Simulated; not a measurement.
## Sharvin conductance of Sr (Fm-3m)

Wanted: the ballistic conductance of Sr (Fm-3m) along low-index directions, as a figure of merit for narrow wires.

Calculated with an electronic-structure code; plane-wave DFT, PBE, PAW files; ballistic transport by layer matching (Landauer), zero bias.

Report form: the programs' logs are mostly left out.

## 1. Starting point

The structure is cubic, space group Fm-3m (No. 225). Conventional cell: a = 6.076 Å, b = 6.076 Å, c = 6.076 Å, α = 90.00°, β = 90.00°, γ = 90.00°. Nearest to Sr lie 12 Sr at 4.30 Å.

As a file:

```cif
data_structure
_symmetry_space_group_name_H-M 'Fm-3m'
_symmetry_Int_Tables_number 225
_cell_length_a 6.0760
_cell_length_b 6.0760
_cell_length_c 6.0760
_cell_angle_alpha 90.000
_cell_angle_beta 90.000
_cell_angle_gamma 90.000
_cell_volume 224.31
loop_
_atom_site_label
_atom_site_type_symbol
_atom_site_symmetry_multiplicity
_atom_site_Wyckoff_symbol
_atom_site_fract_x
_atom_site_fract_y
_atom_site_fract_z
_atom_site_occupancy
Sr1 Sr 4 a 0.00000 0.00000 0.00000 1
```

## 2. Ground state

A single point of the primitive cell comes first: the pressure and the density of states show where the cell and the Fermi level stand, and the states by energy give velocity sums over the whole Fermi surface.

Input file input.yaml:

```yaml
crystal:
  lattice:
    - [0.0, 3.038, 3.038]
    - [3.038, 0.0, 3.038]
    - [3.038, 3.038, 0.0]
  atoms:
    - { symbol: Sr, position: [0.0, 0.0, 0.0] }
hamiltonian:
  xc: pbe
scf:
  occupations: { method: fermi_dirac, width: 0.1 }
kpoints:
  mp_grid: { grid: [12, 12, 12] }
output:
  states_by_energy: { minimum_broadening: 0.025 }
  dos: { projected: false, e_range: [-8, 6], de: 0.05 }
  forces: true
  stress: true
```

On the command line:

```bash
> dft run input.yaml --threads 4 --pin off --max-ram 15360MiB --backend cpu --events-out ev --progress --plain --runs-dir out
```

It took 12 s on 4 threads of Arm Neoverse V1, shared host; peak memory 0.61 GiB.

Numbers from this step:

```yaml
free_energy: -3544.2419 eV
energy_at_zero_smearing: -3544.2200 eV
fermi_energy: 4.914 eV
pressure: -0.2098 GPa
```

The density of states has structure finer than the step of the table below, so its rows give means over 0.25 eV, whole bins alone (the curve runs from -8 to 1.65 eV). Peaks (eV: height): -0.600: 1.08, 0.450: 3.38, 0.900: 2.87.

Cut short of the highest computed levels, where the bands run out. Table of density of states by energy, zero at the Fermi level; means over each step:

| energy (eV) | density of states (states/eV a cell) |
| --- | --- |
| -3.75 | 1.5e-5 |
| -3.50 | 0.0549 |
| -3.25 | 0.151 |
| -3.00 | 0.213 |
| -2.75 | 0.268 |
| -2.50 | 0.324 |
| -2.25 | 0.380 |
| -2.00 | 0.443 |
| -1.75 | 0.513 |
| -1.50 | 0.600 |
| -1.25 | 0.731 |
| -1.00 | 0.911 |
| -0.75 | 0.943 |
| -0.50 | 1.01 |
| -0.25 | 0.947 |
| 0.00 | 0.914 |
| 0.25 | 1.84 |
| 0.50 | 2.58 |
| 0.75 | 2.05 |
| 1.00 | 2.56 |
| 1.25 | 1.71 |
| 1.50 | 1.36 |

The pressure of -0.21 GPa shows that this functional would shrink the cell, by an amount that the stiffness sets; the lattice is kept as given.

## 3. Current along the normal of (100)

The cell is set up so that its first two vectors span the (100) plane. A perfect crystal passes every channel, so the count of right-moving states at the Fermi level is the result. The mesh across the current, 18×18, is finer than the density's, because channels open and close sharply across the zone. Energies from -0.27 to 0.27 eV in steps of 0.036 eV cover the slope of the Fermi function at 300 K, so the program can form a conductance.

System of this step: Sr. It takes space group Fm-3m (No. 225, cubic). The conventional cell has a = 6.076 Å, b = 6.076 Å, c = 6.076 Å, α = 90.00°, β = 90.00°, γ = 90.00°. Sr has 12 Sr at 4.30 Å nearest. built on the (1 0 0) plane.

Input file input.yaml:

```yaml
crystal:
  lattice:
    - [4.2963808025, 0.0, 0.0]
    - [0.0, 4.2963808025, 0.0]
    - [0.0, 0.0, 6.076]
  atoms:
    - { symbol: Sr, position: [0.0, 0.0, 0.0] }
    - { symbol: Sr, position: [0.5, 0.5, 0.5] }
hamiltonian:
  xc: pbe
scf:
  occupations: { method: fermi_dirac, width: 0.1 }
kpoints:
  mp_grid: { grid: [9, 9, 7] }
output:
  transmission:
    leads: [[0, 0]]
    kmesh: [18, 18]
    e_range: [-0.27, 0.27]
    de: 0.036
```

It took 7.7 min on 4 threads; peak memory 2.2 GiB; 21 min of CPU time.

This step gave:

* free energy: -7088.4830 eV
* energy at zero smearing: -7088.4387 eV
* Fermi energy: 4.915 eV
* cell area: 18.46 Å²
* ballistic conductance of the lead: 3.37e14 S/m²
* estimated errors of the lead's conductance: 0.1, 6.7, 0 % (band edges, k-mesh, distance from neutral)
* lead conductance per cell: 0.8022 G₀

Per spin. The open channels, zone mean, lead by energy, zero at the Fermi level:

| energy (eV) | open channels, zone mean, lead |
| --- | --- |
| -0.270 | 0.809 |
| -0.234 | 0.759 |
| -0.198 | 0.722 |
| -0.162 | 0.636 |
| -0.126 | 0.660 |
| -0.090 | 0.586 |
| -0.054 | 0.660 |
| -0.018 | 0.562 |
| 0.018 | 1.02 |
| 0.054 | 0.981 |
| 0.090 | 0.951 |
| 0.126 | 1.10 |
| 0.162 | 1.10 |
| 0.198 | 1.21 |
| 0.234 | 1.21 |
| 0.270 | 1.28 |

Open channels over k1 and k2. At -0.0180 eV from the Fermi level (the log's summary may quote the solved energy on the other side of it).

Ten even steps from '_' (0.00) to '@' (2.00):
```
@@@@@@@@______________________@@@@@@
@@@@@@@@______________________@@@@@@
__@@@@@@@@@@@@__________@@@@@@@@@@@@
______@@++++++++++++++++++++++@@____
______@@++++______________++++@@____
______@@++__________________++@@____
________++__________________++______
________++__________________++______
________++__________________++______
________++__________________++______
________++__________________++______
______@@++__________________++@@____
______@@++++______________++++@@____
______@@++++++++++++++++++++++@@____
__@@@@@@@@@@@@__________@@@@@@@@@@@@
@@@@@@@@______________________@@@@@@
@@@@@@@@______________________@@@@@@
@@@@@@__________________________@@@@
```
Columns: k1 (b1) from -0.5 to 0.444; rows upwards: k2 (b2) from -0.5 to 0.444.

K parallel (0, 0); listed up to 1.5 Å⁻¹. The Im kz of the slowest decaying states by energy, zero at the Fermi level:

| energy (eV) | decay 1 (Å⁻¹) | decay 2 (Å⁻¹) | decay 3 (Å⁻¹) | decay 4 (Å⁻¹) |
| --- | --- | --- | --- | --- |
| -0.270 | 0.184 | 0.434 | 0.451 | 1.00 |
| -0.234 | 0.194 | 0.425 | 0.438 | 0.998 |
| -0.198 | 0.203 | 0.416 | 0.425 | 0.994 |
| -0.162 | 0.212 | 0.406 | 0.411 | 0.990 |
| -0.126 | 0.222 | 0.396 | 0.397 | 0.986 |
| -0.090 | 0.231 | 0.382 | 0.385 | 0.982 |
| -0.054 | 0.241 | 0.367 | 0.373 | 0.977 |
| -0.018 | 0.253 | 0.351 | 0.359 | 0.973 |
| 0.018 | 0.267 | 0.334 | 0.342 | 0.969 |
| 0.054 | 0.293 | 0.313 | 0.316 | 0.964 |
| 0.090 | 0.297 | 0.301 | 0.960 | 1.17 |
| 0.126 | 0.276 | 0.299 | 0.956 | 1.17 |
| 0.162 | 0.254 | 0.297 | 0.951 | 1.16 |
| 0.198 | 0.229 | 0.295 | 0.947 | 1.16 |
| 0.234 | 0.202 | 0.292 | 0.942 | 1.15 |
| 0.270 | 0.170 | 0.290 | 0.938 | 1.15 |

The program's largest error estimate for it is 6.7 %, from the k-mesh.

By hand: G/A = G0 N/A = 7.748×10⁻⁵ S × 0.8022 / 18.46×10⁻²⁰ m² = 0.337×10¹⁵ S/m², with N the thermal mean of the channels per spin.

## 4. Current along the normal of (110)

The cell is set up so that its first two vectors span the (110) plane. A perfect crystal passes every channel, so the count of right-moving states at the Fermi level is the result.

This run holds the same structure in another cell (b 4.296 → 6.076 Å, c 6.076 → 4.296 Å).

Input file input.yaml:

```yaml
crystal:
  lattice:
    - [4.2963808025, 0.0, 0.0]
    - [0.0, 6.076, 0.0]
    - [0.0, 0.0, 4.2963808025]
  atoms:
    - { symbol: Sr, position: [0.0, 0.0, 0.0] }
    - { symbol: Sr, position: [0.5, 0.5, 0.5] }
hamiltonian:
  xc: pbe
scf:
  occupations: { method: fermi_dirac, width: 0.1 }
kpoints:
  mp_grid: { grid: [9, 7, 9] }
output:
  transmission:
    leads: [[0, 0]]
    kmesh: [18, 12]
    e_range: [-0.27, 0.27]
    de: 0.036
```

It took 16 min on 4 threads; peak memory 1.6 GiB; 52 min of CPU time.

Numbers from this step:

| Property | Result |
| --- | --- |
| cell area | 26.10 Å² |
| ballistic conductance of the lead | 2.95e14 S/m² |
| estimated errors of the lead's conductance | 0.1, 9.5, 0.1 % (band edges, k-mesh, distance from neutral) |
| lead conductance per cell | 0.9929 G₀ |

Per spin. The open channels, zone mean, lead by energy, zero at the Fermi level:

| energy (eV) | open channels, zone mean, lead |
| --- | --- |
| -0.270 | 1.12 |
| -0.234 | 1.06 |
| -0.198 | 1.04 |
| -0.162 | 0.972 |
| -0.126 | 0.898 |
| -0.090 | 0.898 |
| -0.054 | 0.824 |
| -0.018 | 0.731 |
| 0.018 | 1.23 |
| 0.054 | 1.14 |
| 0.090 | 1.17 |
| 0.126 | 1.24 |
| 0.162 | 1.41 |
| 0.198 | 1.43 |
| 0.234 | 1.48 |
| 0.270 | 1.56 |

Open channels over k1 and k2. At -0.0180 eV from the Fermi level (the log's summary may quote the solved energy on the other side of it).

Ten even steps from '_' (0.00) to '@' (2.00):
```
@@@@@@@@______________________@@@@@@
____@@@@______________________@@@@__
______@@@@__________________@@@@____
______@@@@@@______________@@@@@@____
________@@@@@@@@@@@@@@@@@@@@@@______
________++@@@@@@@@@@@@@@@@@@++______
________@@@@@@@@@@@@@@@@@@@@@@______
______@@@@@@______________@@@@@@____
______@@@@__________________@@@@____
____@@@@______________________@@@@__
@@@@@@@@______________________@@@@@@
@@@@@@__________________________@@@@
```
Columns: k1 (b1) from -0.5 to 0.444; rows upwards: k2 (b2) from -0.5 to 0.417.

K parallel (0, 0); listed up to 1.5 Å⁻¹. The Im kz of the slowest decaying states by energy, zero at the Fermi level:

| energy (eV) | decay 1 (Å⁻¹) | decay 2 (Å⁻¹) | decay 3 (Å⁻¹) | decay 4 (Å⁻¹) |
| --- | --- | --- | --- | --- |
| -0.270 | 0.460 | 0.562 | 0.723 | 0.814 |
| -0.234 | 0.450 | 0.554 | 0.719 | 0.809 |
| -0.198 | 0.439 | 0.545 | 0.714 | 0.805 |
| -0.162 | 0.429 | 0.536 | 0.710 | 0.800 |
| -0.126 | 0.418 | 0.527 | 0.705 | 0.796 |
| -0.090 | 0.406 | 0.517 | 0.701 | 0.792 |
| -0.054 | 0.394 | 0.508 | 0.696 | 0.787 |
| -0.018 | 0.382 | 0.498 | 0.692 | 0.782 |
| 0.018 | 0.0216 | 0.368 | 0.488 | 0.687 |
| 0.054 | 0.0280 | 0.354 | 0.477 | 0.682 |
| 0.090 | 0.0289 | 0.339 | 0.466 | 0.677 |
| 0.126 | 0.0244 | 0.322 | 0.455 | 0.673 |
| 0.162 | 0.00634 | 0.304 | 0.443 | 0.668 |
| 0.198 | 0.283 | 0.431 | 0.663 | 0.755 |
| 0.234 | 0.258 | 0.418 | 0.658 | 0.750 |
| 0.270 | 0.228 | 0.405 | 0.653 | 0.745 |

The ballistic conductance of the lead is 2.9e14 S/m², 12 % under the 3.4e14 S/m² of the last finished run, no more than the error estimates, leads' steps apart, of 6.7 and 9.5 % together.

## 5. Current along the normal of (111)

The cell is set up so that its first two vectors span the (111) plane. A perfect crystal passes every channel, so the count of right-moving states at the Fermi level is the result.

System of this step: Sr. The structure is cubic, space group Fm-3m (No. 225). The conventional cell has a = 6.076 Å, b = 6.076 Å, c = 6.076 Å, α = 90.00°, β = 90.00°, γ = 90.00°. Nearest to Sr lie 12 Sr at 4.30 Å. built on the (1 1 1) plane.

Input file input.yaml:

```yaml
crystal:
  lattice:
    - [4.2963808025, 0.0, 0.0]
    - [-2.1481904012, 3.7207749193, 0.0]
    - [2.1481904012, -1.2402583064, 3.5079802356]
  atoms:
    - { symbol: Sr, position: [0.0, 0.0, 0.0] }
hamiltonian:
  xc: pbe
scf:
  occupations: { method: fermi_dirac, width: 0.1 }
kpoints:
  mp_grid: { grid: [11, 11, 11] }
output:
  transmission:
    leads: [[0, 0]]
    kmesh: [20, 20]
    e_range: [-0.27, 0.27]
    de: 0.036
```

Wall time 2.5 min (4 threads); peak memory 0.98 GiB.

This step gave:

| Property | Result |
| --- | --- |
| free energy | -3544.2424 eV |
| energy at zero smearing | -3544.2212 eV |
| Fermi energy | 4.913 eV |
| cell area | 15.99 Å² |
| ballistic conductance of the lead | 3.06e14 S/m² |
| estimated errors of the lead's conductance | 0.1, 10.4, 0 % (band edges, k-mesh, distance from neutral) |
| lead conductance per cell | 0.6315 G₀ |

Per spin. Table of open channels, zone mean, lead by energy, zero at the Fermi level:

| energy (eV) | open channels, zone mean, lead |
| --- | --- |
| -0.270 | 0.66 |
| -0.234 | 0.645 |
| -0.198 | 0.615 |
| -0.162 | 0.555 |
| -0.126 | 0.525 |
| -0.090 | 0.495 |
| -0.054 | 0.435 |
| -0.018 | 0.45 |
| 0.018 | 0.81 |
| 0.054 | 0.745 |
| 0.090 | 0.79 |
| 0.126 | 0.85 |
| 0.162 | 0.895 |
| 0.198 | 0.88 |
| 0.234 | 0.97 |
| 0.270 | 1.03 |

Open channels over k1 and k2. At -0.0180 eV from the Fermi level (the log's summary may quote the solved energy on the other side of it).

Values, 12 rows by 16 columns, each cell a mean:
```
0.00 0.00 0.60 1.00 1.00 1.00 1.00 0.52 0.00 0.00 0.00 0.00 0.84 1.08 0.00 0.00
0.32 0.80 0.92 0.84 0.80 0.80 0.80 0.80 0.64 0.80 0.44 0.20 0.64 2.08 1.00 0.28
1.00 1.00 1.00 0.20 0.00 0.00 0.00 0.00 0.08 0.64 1.00 1.00 1.16 1.40 1.04 1.04
0.68 1.00 1.00 0.20 0.00 0.00 0.00 0.00 0.00 0.00 0.36 0.92 1.00 0.60 0.00 0.00
0.16 0.88 1.00 0.20 0.00 0.00 0.00 0.00 0.00 0.00 0.00 0.16 0.84 0.92 0.32 0.00
0.00 0.16 0.76 0.20 0.00 0.00 0.00 0.00 0.00 0.00 0.00 0.00 0.08 0.64 0.40 0.00
0.00 0.00 0.60 1.00 0.32 0.00 0.00 0.00 0.00 0.00 0.00 0.00 0.00 0.40 1.00 0.52
0.16 0.00 0.12 0.84 0.96 0.56 0.08 0.00 0.00 0.00 0.00 0.00 0.00 0.40 1.00 1.00
0.92 0.36 0.00 0.80 1.00 1.00 0.76 0.12 0.00 0.00 0.00 0.00 0.00 0.40 1.00 1.00
0.60 1.08 1.92 2.48 0.60 0.60 0.84 1.00 0.40 0.40 0.40 0.40 0.40 0.64 1.00 1.00
0.00 0.00 0.24 2.00 0.16 0.00 0.12 0.20 0.32 0.88 1.00 1.00 1.00 1.00 0.52 0.20
0.00 0.00 0.00 0.80 0.92 0.36 0.00 0.00 0.00 0.16 0.40 0.88 1.00 0.76 0.16 0.00
```
Columns: k1 (b1) from -0.5 to 0.45; rows upwards: k2 (b2) from -0.5 to 0.45.

K parallel (0, 0); listed up to 1.5 Å⁻¹. Table of Im kz of the slowest decaying states by energy, zero at the Fermi level:

| energy (eV) | decay 1 (Å⁻¹) | decay 2 (Å⁻¹) | decay 3 (Å⁻¹) | decay 4 (Å⁻¹) |
| --- | --- | --- | --- | --- |
| -0.270 | 0.114 | 0.684 | 0.788 | 0.880 |
| -0.234 | 0.110 | 0.678 | 0.784 | 0.874 |
| -0.198 | 0.105 | 0.673 | 0.779 | 0.869 |
| -0.162 | 0.0980 | 0.667 | 0.774 | 0.863 |
| -0.126 | 0.0901 | 0.662 | 0.769 | 0.857 |
| -0.090 | 0.0805 | 0.656 | 0.764 | 0.851 |
| -0.054 | 0.0682 | 0.651 | 0.759 | 0.845 |
| -0.018 | 0.0516 | 0.646 | 0.754 | 0.839 |
| 0.018 | 0.0221 | 0.640 | 0.749 | 0.833 |
| 0.054 | 0.635 | 0.744 | 0.827 | 1.04 |
| 0.090 | 0.630 | 0.739 | 0.821 | 1.04 |
| 0.126 | 0.625 | 0.734 | 0.815 | 1.03 |
| 0.162 | 0.619 | 0.729 | 0.809 | 1.03 |
| 0.198 | 0.614 | 0.723 | 0.802 | 1.03 |
| 0.234 | 0.609 | 0.718 | 0.796 | 1.02 |
| 0.270 | 0.604 | 0.713 | 0.790 | 1.02 |

The ballistic conductance of the lead is 3.1e14 S/m², 3.9 % over the 2.9e14 S/m² of the last finished run, within the error estimates, leads' steps apart, of 9.5 and 10 %.

## 6. Sums over the Fermi surface

This step: plane-wave DFT, PBE, PAW files; ballistic transport by layer matching (Landauer), zero bias; Drude sums at 300 K from the states by energy.

Numbers from this step:

```yaml
neutral_level: 0.03306 eV from the run's Fermi level
dos_at_the_fermi_level: 1.853 states/eV a cell
dos_at_the_fermi_level_per_atom: 1.853 states/eV an atom
plasma_energies: 2.558, 2.558, 2.558 eV
r_m_s_fermi_speed: 275293 m/s
resistivity_x_relaxation_time_principal_values: 7.48e-21, 7.48e-21, 7.48e-21 Ω m s
resistivity_x_relaxation_time: 7.48e-21 Ω m s
```

Conductivity over relaxation time, 300 K, Cartesian axes of the cell (S/(m s)):

```
133771000000000000000                   465                   465
                  465 133771000000000000000                  -465
                  465                  -465 133771000000000000000
```

Table of density of states, thermal kernel of 300 K by energy, zero at the neutral level; read off at these points:

| energy (eV) | density of states, thermal kernel of 300 K (states/eV a cell) |
| --- | --- |
| -1.50 | 0.608 |
| -1.40 | 0.650 |
| -1.30 | 0.702 |
| -1.20 | 0.773 |
| -1.10 | 0.875 |
| -1.00 | 0.895 |
| -0.90 | 0.895 |
| -0.80 | 0.904 |
| -0.65 | 0.979 |
| -0.60 | 1.01 |
| -0.55 | 1.00 |
| -0.45 | 0.946 |
| -0.35 | 0.885 |
| -0.25 | 0.826 |
| -0.15 | 0.788 |
| -0.05 | 1.14 |
| 0.00 | 1.85 |
| 0.05 | 1.87 |
| 0.15 | 1.40 |
| 0.25 | 1.59 |
| 0.35 | 2.37 |
| 0.40 | 2.84 |
| 0.45 | 2.73 |
| 0.55 | 2.10 |
| 0.65 | 1.93 |
| 0.80 | 2.58 |
| 0.90 | 2.69 |
| 1.00 | 2.43 |
| 1.10 | 1.95 |
| 1.20 | 1.70 |
| 1.30 | 1.53 |
| 1.40 | 1.40 |
| 1.50 | 1.30 |

Table of squared plasma energy, xx = yy = zz by chemical potential, zero at the neutral level:

| chemical potential (eV) | squared plasma energy, xx = yy = zz (eV²) |
| --- | --- |
| -1.50 | 14.9 |
| -1.40 | 15.7 |
| -1.30 | 16.5 |
| -1.20 | 17.1 |
| -1.10 | 17.5 |
| -1.00 | 17.7 |
| -0.90 | 17.7 |
| -0.80 | 17.5 |
| -0.65 | 16.8 |
| -0.55 | 16.0 |
| -0.45 | 14.9 |
| -0.35 | 13.5 |
| -0.25 | 11.8 |
| -0.15 | 9.65 |
| -0.05 | 6.87 |
| 0.00 | 6.55 |
| 0.05 | 8.28 |
| 0.15 | 12.2 |
| 0.25 | 14.3 |
| 0.35 | 15.0 |
| 0.45 | 14.6 |
| 0.55 | 12.6 |
| 0.65 | 11.0 |
| 0.80 | 12.6 |
| 0.90 | 14.0 |
| 1.00 | 14.9 |
| 1.10 | 15.5 |
| 1.20 | 15.8 |
| 1.30 | 15.8 |
| 1.40 | 15.6 |
| 1.50 | 15.2 |

The last column is rho x lambda for a spherical Fermi surface alone. Sharvin, by row:

| run | G per area (S/m²) | 0.75 / (G per area) (Ω m²) |
| --- | --- | --- |
| hkl100 | 3.37e14 | 2.23e-15 |
| hkl110 | 2.95e14 | 2.55e-15 |
| hkl111 | 3.06e14 | 2.45e-15 |

(Part 1 of 2 ends here.)

[Logs are printed without paths, hosts, clocks, repeated set-up lines and the standing remarks that a program may print on its own settings, such as how far it seeks lower states.]

[Hosts, paths, dates, database ids (printed as entryN), source tags and the programs' standing remarks are cut or masked in the printed files.]
